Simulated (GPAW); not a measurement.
**Core-hole calculation of the Zr L₃ edge in Zr on a Y site in YAlSi**

The cell holds 18 atoms: 1 Zr, 5 Y, 6 Si and 6 Al. Its edges and angles: a = 6.967 Å, b = 7.901 Å, c = 7.901 Å, α = 81.3°, β = 64.2°, γ = 64.2°. It derives from YAlSi. Zr on a Y site, neutral, in a 18-site supercell of YAlSi, atoms relaxed.

```
method                        : X-ray absorption from dipole matrix elements to empty bands, plane-wave PAW PBE (and 2 further levels or steps)
program                       : GPAW 26.7.0
settings of one run           : absorber element Zr, edge L3, core hole XCH, cutoff 400 eV, 3×2×2 k-mesh, smearing width 0.1 eV, collinear spin, charge keyword -1 e, hole distance 6.967 Å, k mesh spectrum 4×3×3, empty bands 195, core width tabulated 1.57 eV, starting moments on Zr, summing to 0.5 μB
cost                          : 7 runs, 46 min in all on 4 MPI ranks of Arm Neoverse V1, shared host (the runs of this entry)
notes                         : Only the L₃ part is meant: spin–orbit coupling of the core level isn’t computed and the L₂ copy isn’t added. The script folds with a Gaussian, whereas the core hole’s own line is a Lorentzian, so the onset is too steep and the first peak too high. The mesh is coarse (0.29 Å⁻¹ between points), so small maxima may be mesh ripples.
absorber and edge             : Zr L₃, atom 1 of the ground-state input (counted from 1)
surroundings                  : 2 Si at 2.87 Å, 2 Si at 2.94 Å, 1 Si at 2.95 Å and 4 Al at 3.12 Å (9-fold; the defect atom itself)
highest intensity below 24 eV : 1.0 eV above the zero, height 3.28
```

The Zr L₃ edge of atom 1, with 2 Si at 2.87 Å, 2 Si at 2.94 Å, 1 Si at 2.95 Å and 4 Al at 3.12 Å (9-fold; the defect atom itself), has its highest intensity of the first 24 eV at 1.0 eV above the zero, 3.3 times the mean level of the first 20 eV (Gaussian full width 1.57 eV up to 4 eV, rising linearly to 3.5 eV at 25 eV). The Si K spectra of the 2 sites differ in shape by up to 5 % r.m.s. after the best shift, and their zeros spread over 0.13 eV.

[Logs are printed without paths, hosts, clocks, repeated set-up lines and the standing remarks that a program may print on its own settings, such as how far it seeks lower states.]

[Hosts, paths, dates, database ids (printed as entryN), source tags and the programs' standing remarks are cut or masked in the printed files.]

[Lists of maxima count a maximum above −3 eV only where it reaches 4 % of the highest in the window and stands out from its surroundings by 2 % of it (1.5 % where it reaches 55 %); shoulders and weaker maxima are passed over, and of the rest the first, up to two pre-edge ones and the few strongest are named.]
